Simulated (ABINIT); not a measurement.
# WN2 (P-6m2): G0W0 with ABINIT, start to end, part 3 of 3

Aim: the G0W0 gap of WN2 (P-6m2) on LDA, step by step.

ABINIT 10.8.3; LDA and many-body steps on it, plane waves. Known limits of the many-body steps: not at the basis limit; no spin-orbit coupling; coarse k mesh.

So far. Step 3 (Bands along the symmetry lines): The gap is 1.179 eV, −0.081 eV from the run before at this level. Step 4 (Empty states on the mesh, 3×3×4 mesh, 35 bands): On this mesh the gap is 1.260 eV.

## (5) Screening, 3×3×4 mesh, 31 bands, screening to 106.1 eV

The RPA dielectric matrix is built and inverted for each q.

This step: RPA screening on LDA, plane waves, norm-conserving pseudopotentials.

Contents of run.abi:

```
acell 3*1.0 Angstrom
rprim 
  2.916411721865 -0.000000000017 0.000000000000
  -1.458205860918 2.525686639039 0.000000000000
  0.000000000000 0.000000000000 3.901108730000
ntypat 2
znucl 74 7
natom 3
typat 1 2 2
xred 
  0.666666666667 0.333333333333 0.500000000000
  0.000000000000 -0.000000000000 0.818249040000
  0.000000000000 -0.000000000000 0.181750960000
pp_dirpath "pseudos"
pseudos "W.upf, N.upf"
ecut 36
ngkpt 3 3 4
nshiftk 1
shiftk 0 0 0
kptopt 1
chksymbreak 0
istwfk *1
occopt 1
irdwfk 1
optdriver 3
nband 31
ecuteps 3.9
inclvkb 2
awtr 1
symchi 1
indata_prefix "in"
outdata_prefix "out"
tmpdata_prefix "tmp"
```

Launch:

```bash
$ OMP_NUM_THREADS=1 mpirun -n 4 abinit run.abi > log
```

Numbers of over 12 decimals in the logs are rounded to 6 here.

The log of the run:

```text
.Version 10.8.3 of ABINIT. v10.8.2 released Aug 2026.

 Symmetries : space group P-6 m 2 (#187); Bravais hP (primitive hexag.)
[... echo of the input left out ...]
== DATASET  1 ==================================================================
-   mpi_nproc: 4, omp_nthreads: 1 (-1 if OMP is not activated)

--- !DatasetInfo
iteration_state: {dtset: 1, }
dimensions: {natom: 3, nkpt: 9, mband: 31, nsppol: 1, nspinor: 1, nspden: 1, mpw: 2041, }
cutoff_energies: {ecut:  36.0, pawecutdg:  -1.0, }
electrons: {nelect:   2.40000000E+01, charge:   0.00000000E+00, occopt:   1.00000000E+00, tsmear:   1.00000000E-02, }

 SCREENING: Calculation of the susceptibility and dielectric matrices

 Based on a program developped by R.W. Godby, V. Olevano, G. Onida, and L. Reining.
 Incorporated in ABINIT by V. Olevano, G.-M. Rignanese, and M. Torrent.
.Using double precision arithmetic ; gwpc =  8

[... cell and pseudopotentials left out ...]
--------------------------------------------------------------------------------

 ==== K-mesh for the wavefunctions ====
 Number of points in the irreducible wedge :     9
[... list of points left out ...]
 Together with 12 symmetry operations and time-reversal symmetry
 yields    36 points in the full Brillouin Zone.

 ==== Q-mesh for the screening function ====
 Number of points in the irreducible wedge :     9
[... list of points left out ...]
 Together with 12 symmetry operations and time-reversal symmetry
 yields    36 points in the full Brillouin Zone.

 setmesh: FFT mesh size selected  =    18x   18x   27
          total number of points  =         8748

 vcoul_init : cutoff-mode = AUXILIARY_FUNCTION
 q-points for optical limit:   1
     1)      0.000010    0.000020    0.000030

- screening: taking advantage of time-reversal symmetry
- Maximum band index for partially occupied states nbvw = 12
- Remaining bands to be divided among processors   nbcw = 19
- Number of bands treated by each node ~4

 Number of electrons calculated from density =   24.0000; Expected =   24.0000
 average of density, n =  0.123765
 r_s =    1.2448
 omega_plasma =   33.9355 [eV]

 calculating chi0 at frequencies [eV] :
  1    0.000000E+00    0.000000E+00
  2    0.000000E+00    3.393554E+01

--------------------------------------------------------------------------------
  q-point number  1        q = ( 0.000000, 0.000000, 0.000000) [r.l.u.]
--------------------------------------------------------------------------------
[... chi0 elements left out ...]
 For q-point:  0.000010 0.000020 0.000030
  dielectric constant =  17.2281
  dielectric constant without local fields =  18.5518

  Average fulfillment of the sum rule on Im[epsilon] for q-point    1 :     38.87  [%]
[... wings left out ...]
  q-point number  2        q = ( 0.333333, 0.000000, 0.000000) [r.l.u.]
--------------------------------------------------------------------------------
[... chi0 elements left out ...]
  Average fulfillment of the sum rule on Im[epsilon] for q-point    2 :     57.82  [%]

 [... 7 further q-points ...]
```

Elapsed: 4.4 s, on 4 MPI ranks of Arm Neoverse V1, shared host; peak memory 0.45 GiB; 17 s of CPU time.

Numbers from this step:

- ε∞ with local fields, on this mesh, along the program's q direction: 17.23
- the same without local fields: 18.55
- plasma frequency: 33.94 eV
- plane waves in the screening matrix: 73

Local fields lower ε∞ by 7 %. On a Γ-centred mesh this coarse the value itself is usually too large, while a short band sum pulls it down.

## (6) Self-energy, 3×3×4 mesh, 31 bands, screening to 106.1 eV

The self-energy is evaluated for the states that the input lists, and the levels follow from it, in one-shot runs by the linearised quasiparticle equation.

This step: G0W0 on LDA, plane waves, norm-conserving pseudopotentials.

Changes to run.abi since step 5:

```diff
@@ -24,8 +24,19 @@
 irdwfk 1
-optdriver 3
+optdriver 4
 nband 31
+gwcalctyp 0
+ecutsigx 36
+symsigma 1
+nkptgw 3
+kptgw 
+  0.3333333333 0.3333333333 0.5000000000
+  0.3333333333 0.3333333333 0.0000000000
+  0.0000000000 0.0000000000 0.0000000000
+bdgw 
+  11 14
+  11 14
+  10 14
 ecuteps 3.9
-inclvkb 2
-awtr 1
-symchi 1
+irdscr 1
+ppmodel 1
 indata_prefix "in"
```

The log of the run:

```text
.Version 10.8.3 of ABINIT. v10.8.2 released Aug 2026.

 Symmetries : space group P-6 m 2 (#187); Bravais hP (primitive hexag.)
[... echo of the input left out ...]
== DATASET  1 ==================================================================
-   mpi_nproc: 4, omp_nthreads: 1 (-1 if OMP is not activated)

--- !DatasetInfo
iteration_state: {dtset: 1, }
dimensions: {natom: 3, nkpt: 9, mband: 31, nsppol: 1, nspinor: 1, nspden: 1, mpw: 2041, }
cutoff_energies: {ecut:  36.0, pawecutdg:  -1.0, }
electrons: {nelect:   2.40000000E+01, charge:   0.00000000E+00, occopt:   1.00000000E+00, tsmear:   1.00000000E-02, }

 SIGMA: Calculation of the GW corrections

 Based on a program developped by R.W. Godby, V. Olevano, G. Onida, and L. Reining.
 Incorporated in ABINIT by V. Olevano, G.-M. Rignanese, and M. Torrent.
.Using double precision arithmetic ; gwpc =  8

[... cell and pseudopotentials left out ...]
--------------------------------------------------------------------------------

 ==== K-mesh for the wavefunctions ====
 Number of points in the irreducible wedge :     9
[... list of points left out ...]
 Together with 12 symmetry operations and time-reversal symmetry
 yields    36 points in the full Brillouin Zone.

 ==== Q-mesh for screening function ====
 Number of points in the irreducible wedge :     9
[... list of points left out ...]
 Together with 12 symmetry operations and time-reversal symmetry
 yields    36 points in the full Brillouin Zone.

 vcoul_init : cutoff-mode = AUXILIARY_FUNCTION
 q-points for optical limit:   1
     1)      0.000010    0.000020    0.000030
 setmesh: FFT mesh size selected  =    25x   25x   40
          total number of points  =        25000

 Number of electrons calculated from density =   24.0000; Expected =   24.0000
 average of density, n =  0.123765
 r_s =    1.2448
 omega_plasma =   33.9355 [eV]

 === KS Band Gaps ===
  >>>> For spin  1
   Minimum direct gap =   1.6519 [eV], located at k-point      :   0.3333  0.3333  0.5000
   Fundamental gap    =   1.2604 [eV], Top of valence bands at :   0.3333  0.3333  0.5000
                                       Bottom of conduction at :   0.3333  0.3333  0.0000
 SIGMA fundamental parameters:
 PLASMON POLE MODEL  1
 number of plane-waves for SigmaX                 2041
 number of plane-waves for SigmaC and W             73
 number of plane-waves for wavefunctions          2041
 number of bands                                    31
 number of independent spin polarizations            1
 number of spinorial components                      1
 number of k-points in IBZ                           9
 number of q-points in IBZ                           9
 number of symmetry operations                      12
 number of k-points in BZ                           36
 number of q-points in BZ                           36
 number of frequencies for dSigma/dE                 9
 frequency step for dSigma/dE [eV]                0.25
 number of omega for Sigma on real axis              0
 max omega for Sigma on real axis  [eV]           0.00
 zcut for avoiding poles [eV]                     0.10

 EPSILON^-1 parameters (SCR file):
 dimension of the eps^-1 matrix on file             73
 dimension of the eps^-1 matrix used                73
 number of plane-waves for wavefunctions          2041
 number of bands                                    31
 number of q-points in IBZ                           9
 number of frequencies                               2
 number of real frequencies                          1
 number of imag frequencies                          1

 matrix elements of self-energy operator (all in [eV])

 Perturbative Calculation

--- !SelfEnergy_ee
iteration_state: {dtset: 1, }
kpoint     : [   0.333,    0.333,    0.500, ]
spin       : 1
KS_gap     :    1.652
QP_gap     :    2.019
Delta_QP_KS:    0.367
data: !SigmaeeData |
     Band     E0 <VxcDFT>   SigX SigC(E0)      Z dSigC/dE  Sig(E)    E-E0       E
       11  10.580 -15.275 -17.954   3.372   0.813  -0.230 -14.712   0.563  11.142
       12  14.224 -17.990 -18.782   2.240   0.812  -0.232 -16.815   1.176  15.399
       13  15.875 -17.786 -12.303  -3.596   0.818  -0.223 -16.243   1.543  17.418
       14  16.050 -17.592 -12.518  -3.006   0.820  -0.219 -15.895   1.697  17.747

--- !SelfEnergy_ee
iteration_state: {dtset: 1, }
kpoint     : [   0.333,    0.333,    0.000, ]
spin       : 1
KS_gap     :    2.046
QP_gap     :    2.816
Delta_QP_KS:    0.771
data: !SigmaeeData |
     Band     E0 <VxcDFT>   SigX SigC(E0)      Z dSigC/dE  Sig(E)    E-E0       E
       11  12.821 -16.371 -17.254   2.129   0.819  -0.220 -15.350   1.021  13.843
       12  13.438 -17.775 -20.404   3.712   0.803  -0.246 -16.906   0.869  14.307
       13  15.484 -17.168 -12.251  -2.919   0.821  -0.218 -15.528   1.640  17.124
       14  18.904 -19.085 -12.191  -4.572   0.807  -0.238 -17.210   1.874  20.778

--- !SelfEnergy_ee
iteration_state: {dtset: 1, }
kpoint     : [   0.000,    0.000,    0.000, ]
spin       : 1
KS_gap     :    2.511
QP_gap     :    3.146
Delta_QP_KS:    0.635
data: !SigmaeeData |
     Band     E0 <VxcDFT>   SigX SigC(E0)      Z dSigC/dE  Sig(E)    E-E0       E
       10  12.115 -17.958 -19.689   2.989   0.807  -0.239 -16.943   1.016  13.131
       11  12.115 -17.958 -19.689   2.989   0.807  -0.239 -16.943   1.016  13.131
       12  13.045 -16.557 -17.248   2.013   0.820  -0.219 -15.472   1.085  14.130
       13  15.556 -17.597 -12.717  -2.778   0.818  -0.223 -15.877   1.719  17.276
       14  15.556 -17.597 -12.717  -2.778   0.818  -0.223 -15.877   1.719  17.276

== END DATASET(S) ==============================================================
================================================================================

 -outvars: echo values of variables after computation  --------
           etotal      0.0000000000E+00
            nband          31
             nkpt           9
          spgroup         187
 [... the other variables as echoed above ...]

 Calculation completed.
```

Elapsed: 3 s, on 4 MPI ranks; peak memory 0.09 GiB.

Numbers from this step:

```
G0W0 gap on the points computed              : 1.725 eV
starting gap on the mesh                     : 1.260 eV
k of the valence top                         : 0.3333, 0.3333, 0.5
k of the conduction bottom                   : 0.3333, 0.3333, 0
Z at the valence top                         : 0.812
Z at the conduction bottom                   : 0.821
least direct G0W0 gap on the computed points : 2.019 eV
```

The gap on the mesh goes from 1.26 eV to 1.72 eV, a correction of +0.46 eV.

Limits: finite bands, cutoff and mesh; no spin-orbit coupling; coarse k mesh. v1 is the top filled band, c1 the lowest empty one. The levels before and after the correction (eV, zero at the valence-band top of each column):

|  | conduction bottom | valence top |
| --- | --- | --- |
| Kohn-Sham | 1.26 | 0.00 |
| G0W0 | 1.73 | 0.00 |

|  | level | energy (eV) |
| --- | --- | --- |
| Kohn-Sham | (0.333 0.333 0.5) v2 | -3.644 |
| Kohn-Sham | (0.333 0.333 0.5) v1 | 0.000 |
| Kohn-Sham | (0.333 0.333 0.5) c1 | 1.652 |
| Kohn-Sham | (0.333 0.333 0.5) c2 | 1.827 |
| Kohn-Sham | (0.333 0.333 0) v2 | -1.402 |
| Kohn-Sham | (0.333 0.333 0) v1 | -0.785 |
| Kohn-Sham | (0.333 0.333 0) c1 | 1.260 |
| Kohn-Sham | (0.333 0.333 0) c2 | 4.680 |
| G0W0 | (0.333 0.333 0.5) v2 | -4.257 |
| G0W0 | (0.333 0.333 0.5) v1 | 0.000 |
| G0W0 | (0.333 0.333 0.5) c1 | 2.019 |
| G0W0 | (0.333 0.333 0.5) c2 | 2.348 |
| G0W0 | (0.333 0.333 0) v2 | -1.556 |
| G0W0 | (0.333 0.333 0) v1 | -1.092 |
| G0W0 | (0.333 0.333 0) c1 | 1.725 |
| G0W0 | (0.333 0.333 0) c2 | 5.379 |

## (7) Where the time went

Times are wall times on 4 MPI ranks of Arm Neoverse V1, shared host, good to a factor of about two.

| step | time | share | memory (GiB) |
| --- | --- | --- | --- |
| ground state | 18 s | 39 % | 0.33 |
| bands along the symmetry lines | 14 s | 31 % | 0.33 |
| empty states on the mesh | 6.4 s | 14 % | 0.29 |
| screening | 4.4 s | 10 % | 0.45 |
| self-energy | 3 s | 7 % | 0.09 |

## (8) Outcome

* LDA gap: 1.18 eV, indirect
* G0W0 gap on the mesh: 1.72 eV
* G0W0 gap over the zone (rigid shift): 1.64 eV
* GW settings: 3×3×4 mesh, 31 bands, screening to 106.1 eV, Godby-Needs plasmon pole
* known limits: not at the basis limit; no spin-orbit coupling; coarse k mesh

G0W0 moves the gap on the mesh from 1.26 eV to 1.72 eV (+0.46 eV), with Z of 0.81 and 0.82 at the edges. The mesh misses the band edges by 0.08 eV in all; a rigid shift gives 1.64 eV for the zone. Local fields lower the RPA ε∞ on this mesh from 18.55 to 17.23; a Γ-centred mesh this coarse tends to raise both, most where the direct gap is narrow, while a short band sum lowers them. Only 3 of the mesh's irreducible points were corrected, so a valley elsewhere could overtake. Bands and cutoff are finite, so the gap is not at the basis limit. The miss can reach some tenths of an eV and take either sign; the mesh is an error of its own. In the G0W0 run levels were corrected at 3 k points alone, so a gap called «on the mesh» is the least over those, and an edge elsewhere would be missed. A denser mesh or path gives a starting gap of 1.18 eV: the GW mesh misses a band edge, so its gaps are not the fundamental one. The 3×3×4 mesh is coarse for this cell, which bears on the long-range parts of exchange and screening. The many-body steps are scalar-relativistic: spin-orbit coupling is not in them.

[Paths, hosts, dates, memory and timing lines, banners, echoed tables and standing remarks are left out of the program output.]

[Logs are printed without paths, hosts, clocks, repeated set-up lines and the standing remarks that a program may print on its own settings, such as how far it seeks lower states.]

[Runs of the session that timed out or met a known fault of the program may be left out.]

[Hosts, paths, dates, database ids (printed as entryN), source tags and the programs' standing remarks are cut or masked in the printed files.]

[G0W0 gaps are taken among the corrected bands and points alone; a level outside them can change the order at an edge.]

[Where the unnamed code stands beside ABINIT at settings called matched, ABINIT's density can come from a denser mesh and the files from another edition; pairs whose starting gaps differed by over 0.03 eV were left out, so agreement reads better than it is.]
